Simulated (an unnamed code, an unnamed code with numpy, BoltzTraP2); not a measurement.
**Cs2Se: polar coupling, polarons and model mobilities**

Wanted: Fröhlich constants, polaron energies and a first estimate of mobilities in Cs2Se. The cell was relaxed beforehand at this level; its volume lies 11.0 % under that of the starting entry.

Method: DFT LDA, scalar-relativistic, plane waves, PAW, in the unnamed code.

Most raw output is cut from this account.

## (1) Starting point

The structure is cubic, space group Fm-3m (No. 225). Conventional cell: a = 8.131 Å, b = 8.131 Å, c = 8.131 Å, α = 90.00°, β = 90.00°, γ = 90.00°. Nearest to Cs lie 4 Se at 3.52 Å. Nearest to Se lie 8 Cs at 3.52 Å. Farther neighbours and most contacts between anions are not listed. That group holds within 0.01 Å; judged at 0.001 Å it is R-3m (No. 166).

## (2) Tighter thresholds

The runs that follow take small differences, which need a base closer to rest than an ordinary relaxation gives.

File input.yaml:

```yaml
crystal:
  lattice:
    - [2.8758477687, 1.6603714834, 4.6911516908]
    - [-2.8758477687, 1.6603714834, 4.6911516908]
    - [0.0, -3.3207429668, 4.6911516908]
  atoms:
    - { symbol: Cs, position: [0.7498612266, 0.7498612266, 0.7498612266] }
    - { symbol: Cs, position: [0.2501387734, 0.2501387734, 0.2501387734] }
    - { symbol: Se, position: [1.0, 0.0, 0.0] }
kpoints:
  mp_grid: { grid: [6, 6, 6] }
hamiltonian:
  xc: lda
scf:
  occupations: { method: fixed }
output:
  forces: true
  stress: true
  eigenvalues: true
relax:
  adjacent_minimum: "off"
  f_tol: 0.001
  max_steps: 60
  cell: { stress_tol: 0.01 }
```

On the command line:

```console
$ dft run input.yaml --threads 2 --pin off --max-ram 5120MiB --backend cpu --events-out ev --progress --plain --runs-dir out
```

Elapsed: 11 s, on 2 threads of Arm Neoverse V1, shared host; peak memory 0.42 GiB; 21 s of CPU time.

Little changed from the start: no atom moved by 0.005 Å and no cell edge by 0.1 %.

This step gave:

```
free energy                         : -16396.4292 eV
pressure                            : 6.26e-4 GPa
energy per atom                     : -5465.4764 eV
volume per atom                     : 44.70 Å³
VBM k                               : 0, -0.5, -0.5
CBM k                               : 0, 0, 0
gap on the ground-state mesh        : 1.722 eV
direct gap on the ground-state mesh : 2.424 eV
```

## (3) Curvature at the band edges

Central differences along 13 directions give the curvature at each extremum. Two step lengths are used, which the caption names.

File input.yaml:

```yaml
crystal:
  lattice:
    - [2.8734006119, 1.6589586168, 4.6891074186]
    - [-2.8734006119, 1.6589586168, 4.6891074186]
    - [0.0, -3.3179172335, 4.6891074186]
  atoms:
    - { symbol: Cs, position: [0.7499277987, 0.7499277987, 0.7499277987] }
    - { symbol: Cs, position: [0.2500722013, 0.2500722013, 0.2500722013] }
    - { symbol: Se, position: [1.0, 0.0, 0.0] }
kpoints:
  mp_grid: { grid: [6, 6, 6] }
hamiltonian:
  xc: lda
scf:
  occupations: { method: gaussian, width: 0.01 }
  n_extra_bands: 9
output:
  eigenvalues: true
  eigenstates:
    kpoints:
      - [0.0, 0.0, 0.0]
      - [0.003658527, -0.003658527, 0.0]
      - [0.002112252, 0.002112252, -0.004224503]
      - [0.005970357, 0.005970357, 0.005970357]
      - [0.004080557, -0.001093382, -0.002987175]
      - [0.001093382, -0.004080557, 0.002987175]
      - [0.006808649, 0.00163471, 0.00422168]
      - [-0.00163471, -0.006808649, -0.00422168]
      [... 151 more points cut here ...]
checkpoint:
  read: start.run
  write: ck
  compress: false
  write_wavefunctions: false
  write_every: 100000
```

Wall time 11 s (2 threads); peak memory 0.51 GiB.

This step gave:

```yaml
gap: 1.722 eV
least_direct_gap_at_the_extrema: 2.424 eV
```

Principal masses from central differences at 0.008 and 0.03 1/Å; none where several bands meet, where no mass tensor could be fitted or where the gap at the point is too small for a parabola. Band extrema:

```
      band  point  k1    k2    k3  valleys in the zone  degeneracy  E - E_VBM (eV)  direct gap there (eV)  m1 (m_e)  m2 (m_e)  m3 (m_e)  DOS mass of one valley (m_e)  conductivity mass (m_e)  non-parabolicity (1/eV)
conduction      Γ   0     0     0                    1           1           1.722                  2.471     0.308     0.308     0.308                         0.308                    0.308                        -
conduction      F   0  -0.5  -0.5                    3           1           2.424                  2.424      0.52      1.09      1.09                         0.854                      0.8                        -
   valence      F   0  -0.5  -0.5                    3           2               0                  2.424         -         -         -                             -                        -                        -
```

The refined gap is 1.722 eV, within a few meV of the value on the ground-state mesh. Spin–orbit coupling is left out, and with these heavy atoms it can move the edges and change the masses.

## (4) Deformation potentials

Levels of different cells share no zero. Differences between bands need none; single edges are taken against the potential at the nuclei and a deep semicore band.

This step: DFT LDA, scalar-relativistic, plane waves, PAW (unnamed code with numpy post-processing).

Numbers from this step:

| Property | Result |
| --- | --- |
| conduction volume potential | -1.632 eV, from the deepest semicore band |
| valence volume potential | -0.042 eV, from the deepest semicore band |
| longitudinal constants | 23.1, 23.1, 22.4 GPa, along x, y and z of the run's Cartesian frame, ions relaxed |
| modulus for uniform scaling (Voigt) | 16.3 GPa |
| bulk modulus | 16.3 GPa |
| volume deformation potential of the gap | -1.59 eV, dE_gap/dlnV |
| pressure coefficient of the gap | 97.5 meV/GPa |

Central differences at +-0.005; hydro per unit volume strain; mean over a degenerate set; potential at the nuclei: smooth potential under a Gaussian of 0.2 Å, mean over atoms; neither reference gives absolute potentials. Deformation, by row:

```
strain        band  point  kx (Å⁻¹)  ky (Å⁻¹)  kz (Å⁻¹)  dE/d(strain), from the electrostatic potential at the nuclei (eV)  the same from the deepest semicore band (eV)  lowest branch less the mean (eV)  highest branch less the mean (eV)
 hydro  conduction      Γ         0         0         0                                                             -0.815                                        -1.632                                 -                                  -
 hydro     valence      F     0.547     0.316    -0.447                                                              0.775                                        -0.042                            -0.004                              0.004
    xx  conduction      Γ         0         0         0                                                             -0.815                                        -1.635                                 -                                  -
    xx     valence      F     0.547     0.316    -0.447                                                              0.794                                        -0.026                            -0.465                              0.465
    xx     valence      F         0    -0.631    -0.447                                                              0.738                                        -0.082                             -0.13                               0.13
    zz  conduction      Γ         0         0         0                                                             -0.814                                        -1.632                                 -                                  -
    zz     valence      F     0.547     0.316    -0.447                                                               0.78                                        -0.038                            -0.086                              0.086
```

One per cent more volume, by uniform scaling, moves the gap of 1.72 eV by -16 meV.

## (5) Linear response at Γ

Polar scattering is set by the two dielectric constants and the longitudinal optical modes, which linear response at the zone centre gives.

This step: DFT LDA, scalar-relativistic, plane waves, PAW (unnamed code).

input.yaml, the sections that differ from step 3:

```yaml
scf:
  occupations: { method: fixed }
output:
  eigenvalues: true
phonons:
  method: dfpt
  dielectric: true
  rigid_motions: translations
# crystal, kpoints, hamiltonian: as in step 3
# checkpoint: removed
```

Run time: 1.8 min. Hardware: 2 threads; peak memory 1.2 GiB.

This step gave:

```
VBM k       : -0.5, -0.5, 0
point group : -3m
```

ε∞:

```
3.88 0.00 0.00
0.00 3.88 0.00
0.00 0.00 3.88
```

ε₀ (ions relaxed, fixed cell):

```
6.50 0.00 0.00
0.00 6.50 0.00
0.00 0.00 6.50
```

Born charge (rows field, columns displacement) (e), principal values of the symmetric part by kind of site:

```
atom  atoms with these values    low  middle   high   mean
 Cs1                        2   1.04    1.04   1.04   1.04
 Se3                        1  -2.09   -2.09  -2.09  -2.09
```

In full for Cs1:

```
1.04 0.00 0.00
0.00 1.04 0.00
0.00 0.00 1.04
```

No LO-TO term; unit eigenvectors of the mass-weighted matrix. Modes at Γ, with each element's share of the kinetic energy:

```
mode  frequency (cm⁻¹)  symmetry  Cs %  Se %
   1               0.0         -    77    23
   2               0.0         -    77    23
   3               0.0         -    77    23
   4              61.3         -   100     0
   5              61.3         -   100     0
   6              61.3         -   100     0
   7             100.2         -    23    77
   8             100.2         -    23    77
   9             100.2         -    23    77
```

Displacements in mode 4 (61.3 cm⁻¹), the largest set to 1:
```
Cs1  0.00  0.00 -1.00
Cs2  0.00  0.00  1.00
Se3  0.00  0.00  0.00
```

Displacements in mode 9 (100.2 cm⁻¹), the largest set to 1:
```
Cs1  0.00  0.00 -0.30
Cs2  0.00  0.00 -0.30
Se3  0.00  0.00  1.00
```

The ions raise the dielectric constant from 3.88 to 6.50, as means over the axes. At Γ itself the modes leave out the LO-TO term; with it the longitudinal polar modes lie above their transverse partners.

## (6) Models fed with these numbers

The masses and dielectric data now enter closed formulas: Feynman's polaron for polar coupling, and, with the potentials and the stiffness, relaxation times for acoustic, polar and impurity scattering.

This step: DFT LDA, scalar-relativistic, plane waves, PAW (unnamed code with numpy post-processing).

Numbers from this step:

- electron hydrogenic level: 99.2 meV, effective-mass donor or acceptor, conductivity mass and static constant
- electron bohr radius: 11.2 Å

Parabolic valleys; elastic rates added, polar scattering with in-scattering (Rode's ladder). Electrons at 300 K, model:

```
n = N_ionised (cm^-3)  mobility (cm²/Vs)  |S| (uV/K)  conductivity (S/cm)  power factor (uW/cm K²)
              1.00e15                 85         955               0.0136                   0.0124
              1.00e16               84.1         758                0.135                   0.0773
              1.00e17               80.2         564                 1.29                    0.409
              1.00e18               71.6         375                 11.5                     1.62
              1.00e19               66.2         188                  106                     3.75
              1.00e20               61.4          58                  983                     3.31
```

Isotropic Froehlich model, one effective LO mode; binding, v, w, mass and radius near 0 K, while the mobility takes v and w at 300 K. Polarons, by row:

```
 carrier  Froehlich alpha  alpha hw (meV)  Feynman binding energy (meV)     v     w  model mass v²/w² (band masses)  radius (Å)  Hellwarth mobility at 300 K (cm²/Vs)
electron             1.67            26.9                          27.6  3.15  2.72                            1.34        53.7                                  63.8
    hole             4.52            72.6                          78.6  3.82  2.19                            3.03        11.1                                  2.03
```

300 K, model. Mobility, electron, mobility against carriers:

```
carriers (cm^-3)  mobility, electron, mobility (cm²/Vs)
          1.0e15                                     85
          1.0e16                                   84.1
          1.0e17                                   80.2
          1.0e18                                   71.6
          1.0e19                                   66.2
          1.0e20                                   61.4
```

Models at n = N_ionised = 1e16 cm^-3; no intervalley or optical deformation scattering. The electron mobility by temperature; values in cm²/Vs:

```
temperature (K)  Hellwarth polaron  acoustic  polar optical  impurity  total
            100                163     51900            358      5390    288
            150                104     28300            170      8410    156
            200               82.4     18400            120     11700    115
            300               63.8     10000           86.1     18900   84.1
            400               54.7      6500           72.2     26900   70.7
            500                 49      4650           63.9     35500   62.5
            700               41.8      2810           53.9     54100   52.3
```

Models at n = N_ionised = 1e16 cm^-3; no intervalley or optical deformation scattering. The hole mobility, Hellwarth polaron by temperature:

```
temperature (K)  hole mobility, Hellwarth polaron (cm²/Vs)
            100                                       3.97
            150                                       2.73
            200                                       2.35
            300                                       2.03
            400                                       1.88
            500                                       1.77
            700                                       1.62
```

Formulas: α = (e²/4πε₀ħ)(1/ε∞ − 1/ε₀)√(m/2ħω) with the density-of-states mass of one valley; Feynman's variational v and w at temperature (Ōsaka), with Hellwarth's mobility on the conductivity mass; acoustic rate ∝ D² kT g(E)/C; Brooks–Herring impurities; elastic rates added at each energy, and the polar term solved with its in-scattering on Rode's ladder of energies E ± ħω; hydrogenic level 13.6 eV · m/ε₀² on the conductivity mass. The relaxation-time rows were computed again from the same inputs, since a first pass had left out the in-scattering and read low.

The models took:

| Quantity | Value |
| --- | --- |
| masses from | DFT LDA, scalar-relativistic, plane waves, PAW  |
| coupling from | DFT LDA, scalar-relativistic, plane waves, PAW  |
| ε∞ | 3.883  |
| ε static | 6.5  |
| LO energy | 16.07 meV, effective (Hellwarth-Biaggio B) |
| longitudinal modulus | 22.9 GPa |
| potential reference | deepest semicore band  |
| electron DOS mass | 0.308 m_e, one valley and band |
| electron conductivity mass | 0.308 m_e |
| electron valleys or bands | 1  |
| electron deformation potential | 1.63 eV (0.5 at least) |
| hole DOS mass | 2.24 m_e, one valley and band |
| hole conductivity mass | 2.14 m_e |
| hole valleys or bands | 6  |

## (7) Results

```yaml
electron_polaron: α = 1.67, binding 27.6 meV, Hellwarth mobility (polar modes) 63.8 cm²/Vs at 300 K
hole_polaron: α = 4.52, binding 78.6 meV, Hellwarth mobility (polar modes) 2.03 cm²/Vs at 300 K
electron_mobility_model_300_k_1e17_cm_minus3: 80.2 cm²/Vs
electron_hydrogenic_level: 99.2 meV, effective-mass donor or acceptor, conductivity mass and static constant
electron_bohr_radius: 11.2 Å
```

**Reading.** The relaxation-time mobilities include in-scattering, computed again from the inputs after a first pass without it. Both carriers couple with intermediate strength, and form large polarons of raised mass. No relaxation-time mobility is given for the hole: its polar coupling is too strong for a scattering picture. The continuum model cannot tell whether a carrier traps itself on a few atoms, as holes do in many halides and oxides. Two models stand side by side: the polaron model dresses the carrier and counts polar modes alone, while the relaxation-time model keeps the bare mass and adds acoustic and impurity scattering, so their mobilities need not agree. Hellwarth's formula also reads low where kT is well under the phonon energy, by about 3kT/2ħω. For electrons at 300 K and 1e16 cm⁻³ the polar optical scattering limits the model's mobility. These are closed-form models on parabolic, isotropic bands, good for trends. They leave out intervalley, optical deformation and piezoelectric scattering, so where polar coupling is weak the mobilities can be several times too high, for holes up to ten times. Semilocal functionals usually give gaps that are too small, and light masses that are too light along with them. Spin–orbit coupling is left out, which can shift and split bands of the heavier elements. If the crystal is layered, the relaxed spacing and all that follows from it lack the dispersion forces that bind the layers. The relaxation ended in space group Fm-3m.

[Launcher and loader lines and one remark on files are left out of these logs.]

[Logs are printed without paths, hosts, clocks, repeated set-up lines and the standing remarks that a program may print on its own settings, such as how far it seeks lower states.]

[Hosts, paths, dates, database ids (printed as entryN), source tags and the programs' standing remarks are cut or masked in the printed files.]
